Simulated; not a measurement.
# Magnetic state of CrO2 from several starts, part 2 of 2

Aim: find out whether CrO2 carries moments, and which collinear order costs least.

Plane-wave spin-polarised DFT; first run at PBEsol with U = 2.8 eV on Cr d; each input names its own settings.

So far, largest site moment (μB): step 2 (run 1 (ferro ++)) 1.92; step 3 (run 2 (antiferro q=(0,1/2,1/2) +−+−)) 1.76; step 4 (run 3 (antiferro +−)) 1.69.

## 5. Order 4, typed as antiferro q=(0,0,1/2) +−+−

Level of this step: PBEsol with U = 2.8 eV on Cr d; plane-wave spin-polarised DFT, collinear, default PAW files, self-consistent single point.

The shells start from the occupation matrices of the lowest run so far, in the hope that the orders share one orbital state.

This order needs a doubled cell of 12 atoms.

Input file input.yaml:

```yaml
crystal:
  lattice:
    - [4.421, 0.0, 0.0]
    - [0.0, 4.421, 0.0]
    - [0.0, 0.0, 5.834]
  atoms:
    - { symbol: Cr, position: [0.0, 0.0, 0.0], spin: 3.0 }
    - { symbol: Cr, position: [0.0, 0.0, 0.5], spin: -3.0 }
    - { symbol: Cr, position: [0.5, 0.5, 0.25], spin: 3.0 }
    - { symbol: Cr, position: [0.5, 0.5, 0.75], spin: -3.0 }
    - { symbol: O, position: [0.301, 0.301, 0.0] }
    - { symbol: O, position: [0.301, 0.301, 0.5] }
    - { symbol: O, position: [0.199, 0.801, 0.25] }
    - { symbol: O, position: [0.199, 0.801, 0.75] }
    - { symbol: O, position: [0.699, 0.699, 0.0] }
    - { symbol: O, position: [0.699, 0.699, 0.5] }
    - { symbol: O, position: [0.801, 0.199, 0.25] }
    - { symbol: O, position: [0.801, 0.199, 0.75] }
magnetization:
  spin_polarized: true
kpoints:
  mp_grid: { grid: [6, 6, 4] }
hamiltonian:
  xc: pbesol
  hubbard:
    occupation_matrices:
      a0_more:
        matrix:
          - [0.8131, 0.0, 0.0, 0.0, 0.2501]
          - [0.0, 0.6325, 0.2302, 0.0, 0.0]
          - [0.0, 0.2302, 0.6325, 0.0, 0.0]
          - [0.0, 0.0, 0.0, 0.6656, 0.0]
          - [0.2501, 0.0, 0.0, 0.0, 0.5961]
      a0_less:
        matrix:
          - [0.1538, 0.0, 0.0, 0.0, -0.0926]
          - [0.0, 0.2132, -0.0819, 0.0, 0.0]
          - [0.0, -0.0819, 0.2132, 0.0, 0.0]
          - [0.0, 0.0, 0.0, 0.1467, 0.0]
          - [-0.0926, 0.0, 0.0, 0.0, 0.2396]
      a1_more:
        matrix:
          - [0.8131, 0.0, 0.0, 0.0, -0.2501]
          - [0.0, 0.6325, -0.2302, 0.0, 0.0]
          - [0.0, -0.2302, 0.6325, 0.0, 0.0]
          - [0.0, 0.0, 0.0, 0.6656, 0.0]
          - [-0.2501, 0.0, 0.0, 0.0, 0.5961]
      a1_less:
        matrix:
          - [0.1538, 0.0, 0.0, 0.0, 0.0926]
          - [0.0, 0.2132, 0.0819, 0.0, 0.0]
          - [0.0, 0.0819, 0.2132, 0.0, 0.0]
          - [0.0, 0.0, 0.0, 0.1467, 0.0]
          - [0.0926, 0.0, 0.0, 0.0, 0.2396]
    sites:
      - { site: 0, l: d, u_eff: 2.8, starting_ns: [{ spin: up, occupation_matrix: a0_more }, { spin: down, occupation_matrix: a0_less }] }
      - { site: 1, l: d, u_eff: 2.8, starting_ns: [{ spin: up, occupation_matrix: a0_less }, { spin: down, occupation_matrix: a0_more }] }
      - { site: 2, l: d, u_eff: 2.8, starting_ns: [{ spin: up, occupation_matrix: a1_more }, { spin: down, occupation_matrix: a1_less }] }
      - { site: 3, l: d, u_eff: 2.8, starting_ns: [{ spin: up, occupation_matrix: a1_less }, { spin: down, occupation_matrix: a1_more }] }
    projectors: ortho-atomic
scf:
  occupations: { method: fermi_dirac, width: 0.05 }
  lower_state_search: "off"
checkpoint:
  write: ground.run
  compress: false
  write_wavefunctions: false
  write_every: 100000
```

Command:

```sh
> dft run input.yaml --threads 4 --pin off --max-ram 8192MiB --backend cpu --events-out ev --progress --plain --runs-dir out
```

Numbers of over 12 decimals in the logs are rounded to 6 here.

The log of the run:

```text
[...]
Crystal: 12 atoms, lattice volume = 114.027 Å³
Basis set: ecut = 420 eV, 2259 PW (Γ)
Bands: 70, of which v1, the nominal top of the filled ones, is band 52 counted from 1 (51 counted from 0)
Symmetry: 8 space group operations
[...]
k-points: 30 of 144 (time reversal used)
[...]
Starting moments: Σ|m| = 12 μB on 4 of 12 sites
[...]
Free energy (F): -17876.398650 eV
[...]
Internal energy: -17876.384071 eV  (E = F + TS)
E sigma→0 (E₀):  -17876.391360 eV
Entropy (-TS):   -0.014580 eV (-1.215 meV/atom)
Fermi energy:    10.127823 eV
[...]
--- Specified on-site occupations, and those of the state reported ---
  electrons in the specified blocks: 17.2252 specified, 17.1543 found
[...]
Occupation matrices written to <dir>
[key lines of the parts left out:]
SCF converged after 15 iterations
Magnetization: 0.0000 μB (52.0000 up, 52.0000 down)
```

Run time: 10 s. Hardware: 4 threads of Arm Neoverse V1, shared host; peak memory 0.66 GiB; 39 s of CPU time.

The run ends antiferromagnetic, with moments up to 1.76 μB, 67.4 meV an atom above the first run in free energy.

## 6. Start 5: antiferro q=(1/2,1/2,1/2) +−+−

To compare like with like, the orbital state of the lowest run so far is carried over.

This order needs a doubled cell of 12 atoms.

This run holds the same structure in another cell (a 4.421 → 8.842 Å, b 4.421 → 6.252 Å, c 5.834 → 5.297 Å, α 90.0 → 53.8°, β 90.0 → 33.4°, γ 90.0 → 45.0°).

input.yaml, the sections that differ from step 5:

```yaml
crystal:
  lattice:
    - [8.842, 0.0, 0.0]
    - [4.421, 4.421, 0.0]
    - [4.421, 0.0, 2.917]
  atoms:
    - { symbol: Cr, position: [0.0, 0.0, 0.0], spin: 3.0 }
    - { symbol: Cr, position: [0.5, 0.0, 0.0], spin: -3.0 }
    - { symbol: Cr, position: [0.75, 0.5, 0.5], spin: 3.0 }
    - { symbol: Cr, position: [0.25, 0.5, 0.5], spin: -3.0 }
    - { symbol: O, position: [0.0, 0.301, 0.0] }
    - { symbol: O, position: [0.5, 0.301, 0.0] }
    - { symbol: O, position: [0.449, 0.801, 0.5] }
    - { symbol: O, position: [0.949, 0.801, 0.5] }
    - { symbol: O, position: [0.0, 0.699, 0.0] }
    - { symbol: O, position: [0.5, 0.699, 0.0] }
    - { symbol: O, position: [0.051, 0.199, 0.5] }
    - { symbol: O, position: [0.551, 0.199, 0.5] }
kpoints:
  mp_grid: { grid: [5, 5, 10] }
# magnetization, hamiltonian, scf, checkpoint: as in step 5
```

The log of the run:

```text
[...]
Crystal: 12 atoms, lattice volume = 114.027 Å³
Basis set: ecut = 420 eV, 2209 PW (Γ)
Bands: 70, of which v1, the nominal top of the filled ones, is band 52 counted from 1 (51 counted from 0)
Symmetry: 8 space group operations
[...]
k-points: 36 of 250 (time reversal used)
[...]
Starting moments: Σ|m| = 12 μB on 4 of 12 sites
[...]
Free energy (F): -17876.429656 eV
[...]
Internal energy: -17876.419016 eV  (E = F + TS)
E sigma→0 (E₀):  -17876.424336 eV
Entropy (-TS):   -0.010640 eV (-0.887 meV/atom)
Fermi energy:    10.098781 eV
[...]
--- Specified on-site occupations, and those of the state reported ---
  electrons in the specified blocks: 17.2252 specified, 17.1454 found
[...]
Occupation matrices written to <dir>
[key lines of the parts left out:]
SCF converged after 14 iterations
Magnetization: 0.0000 μB (52.0000 up, 52.0000 down)
```

Wall time 13 s (4 threads); peak memory 0.77 GiB; 49 s of CPU time.

The run ends antiferromagnetic, with moments up to 1.76 μB, 64.8 meV an atom above the first run in free energy.

## 7. Start 6: antiferro q=(0,1/2,0) +−+−

To compare like with like, the orbital state of the lowest run so far is carried over.

The cell is doubled to 12 atoms to hold this order.

This run holds the same structure in another cell (a 8.842 → 4.421 Å, b 6.252 → 8.842 Å, c 5.297 → 2.917 Å, α 53.8 → 90.0°, β 33.4 → 90.0°, γ 45.0 → 90.0°).

input.yaml, the sections that differ from step 6:

```yaml
crystal:
  lattice:
    - [4.421, 0.0, 0.0]
    - [0.0, 8.842, 0.0]
    - [0.0, 0.0, 2.917]
  atoms:
    - { symbol: Cr, position: [0.0, 0.0, 0.0], spin: 3.0 }
    - { symbol: Cr, position: [0.0, 0.5, 0.0], spin: -3.0 }
    - { symbol: Cr, position: [0.5, 0.25, 0.5], spin: 3.0 }
    - { symbol: Cr, position: [0.5, 0.75, 0.5], spin: -3.0 }
    - { symbol: O, position: [0.301, 0.1505, 0.0] }
    - { symbol: O, position: [0.301, 0.6505, 0.0] }
    - { symbol: O, position: [0.199, 0.4005, 0.5] }
    - { symbol: O, position: [0.199, 0.9005, 0.5] }
    - { symbol: O, position: [0.699, 0.3495, 0.0] }
    - { symbol: O, position: [0.699, 0.8495, 0.0] }
    - { symbol: O, position: [0.801, 0.0995, 0.5] }
    - { symbol: O, position: [0.801, 0.5995, 0.5] }
kpoints:
  mp_grid: { grid: [6, 3, 8] }
# magnetization, hamiltonian, scf, checkpoint: as in step 6
```

The log of the run:

```text
[...]
Crystal: 12 atoms, lattice volume = 114.027 Å³
Basis set: ecut = 420 eV, 2223 PW (Γ)
Bands: 70, of which v1, the nominal top of the filled ones, is band 52 counted from 1 (51 counted from 0)
Symmetry: 4 space group operations
[...]
k-points: 40 of 144 (time reversal used)
[...]
Starting moments: Σ|m| = 12 μB on 4 of 12 sites
[...]
Free energy (F): -17876.719682 eV
[...]
Internal energy: -17876.703515 eV  (E = F + TS)
E sigma→0 (E₀):  -17876.711598 eV
Entropy (-TS):   -0.016168 eV (-1.347 meV/atom)
Fermi energy:    10.099715 eV
[...]
--- Specified on-site occupations, and those of the state reported ---
  electrons in the specified blocks: 17.2252 specified, 17.2314 found
[...]
Occupation matrices written to <dir>
[key lines of the parts left out:]
SCF converged after 15 iterations
Magnetization: 0.0000 μB (52.0000 up, 52.0000 down)
```

Run time: 14 s. Hardware: 4 threads; peak memory 0.76 GiB.

The run ends antiferromagnetic, with moments up to 1.83 μB, 40.6 meV an atom above the first run in free energy.

## 8. The states side by side

Lowest of the starts tried; no proof of the ground state. Ranking, by row:

| typed order | final state | order kept | energy over the lowest (meV an atom) | energy (meV a magnetic atom) | largest moment (μB) | net moment (μB a cell) | atoms |
| --- | --- | --- | --- | --- | --- | --- | --- |
| ferro ++ | ferromagnetic | yes | 0 | 0 | 1.921 | 4 | 6 |
| antiferro q=(0,1/2,0) +-+- | antiferromagnetic | yes | 40.6 | 121.8 | 1.832 | 0 | 12 |
| antiferro q=(1/2,1/2,1/2) +-+- | antiferromagnetic | yes | 64.77 | 194.3 | 1.758 | 0 | 12 |
| antiferro q=(0,1/2,1/2) +-+- | antiferromagnetic | yes | 65.66 | 197 | 1.755 | 0 | 12 |
| antiferro q=(0,0,1/2) +-+- | antiferromagnetic | yes | 67.35 | 202.1 | 1.76 | 0 | 12 |
| antiferro +- | antiferromagnetic | yes | 88.44 | 265.3 | 1.693 | 0 | 6 |

## 9. Against a Heisenberg model

Couplings from a run on the lowest state (constrained moments), the nearest shells, then any above a tenth of the largest J:

```
 pair  distance (Å)  mean J (meV)  range within the shell (meV)
Cr–Cr          2.92          16.9                             0
Cr–Cr          3.45          14.2                             0
Cr–Cr          4.42          1.43                             0
Cr–Cr          5.30         0.880                             0
Cr–Cr          5.38        -0.228                             0
Cr–Cr          5.83        -0.656                             0
Cr–Cr          6.25        -0.932                          0.60
Cr–Cr          6.90       -0.0735                         0.030
```

With E = −Σ J e·e over ordered pairs, summed pair by pair out to 10.68 Å, the orders cost (meV a magnetic atom):

| typed order | self-consistent | from the couplings |
| --- | --- | --- |
| ferro ++ | 0.0 | 0.0 |
| antiferro q=(0,1/2,0) +-+- | 121.8 | 117.1 |
| antiferro q=(1/2,1/2,1/2) +-+- | 194.3 | 189.7 |
| antiferro q=(0,1/2,1/2) +-+- | 197.0 | 186.1 |
| antiferro q=(0,0,1/2) +-+- | 202.1 | 192.1 |
| antiferro +- | 265.3 | 223.2 |

## 10. Results

```
lowest state found                : ferromagnetic (typed ferro ++)
largest site moment in that state : 1.92 μB
net moment a cell in that state   : 4 μB
next state                        : antiferromagnetic, 122 meV a magnetic atom higher
```

In words: Of the runs that finished, the ferromagnetic state from the start «ferro ++» lies lowest, with moments up to 1.92 μB, 122 meV a magnetic atom below the next, an antiferromagnetic state. The couplings rank the orders otherwise than the self-consistent runs; why was not tested.

To bear in mind: The k meshes of the cells are not all equivalent, which blurs small differences. Only free energies at a smearing of 0.05 eV are compared; with states at the Fermi level the differences shift at zero width. Only 6 distinct collinear end states were compared; further patterns, canted and longer-period orders are not in the ranking. The cell is a database entry; whether it is the phase that this substance takes at low temperature was not checked, so the results belong to this structure alone. This state has no gap, for one spin at least. Whether the real crystal is a metal was not checked: correlation or a distortion that this level or cell lacks can open a gap in such compounds, and a U can create order in a metal.

[Logs and program files are shortened in this print: banners, set-up blocks, solver, clock and traceback lines can be left out without a mark of their own.]

[Logs are printed without paths, hosts, clocks, repeated set-up lines and the standing remarks that a program may print on its own settings, such as how far it seeks lower states.]

[Hosts, paths, dates, database ids (printed as entryN), source tags and the programs' standing remarks are cut or masked in the printed files.]

[Where a cell is said to come from a database of computed structures, the database is the Materials Project.]
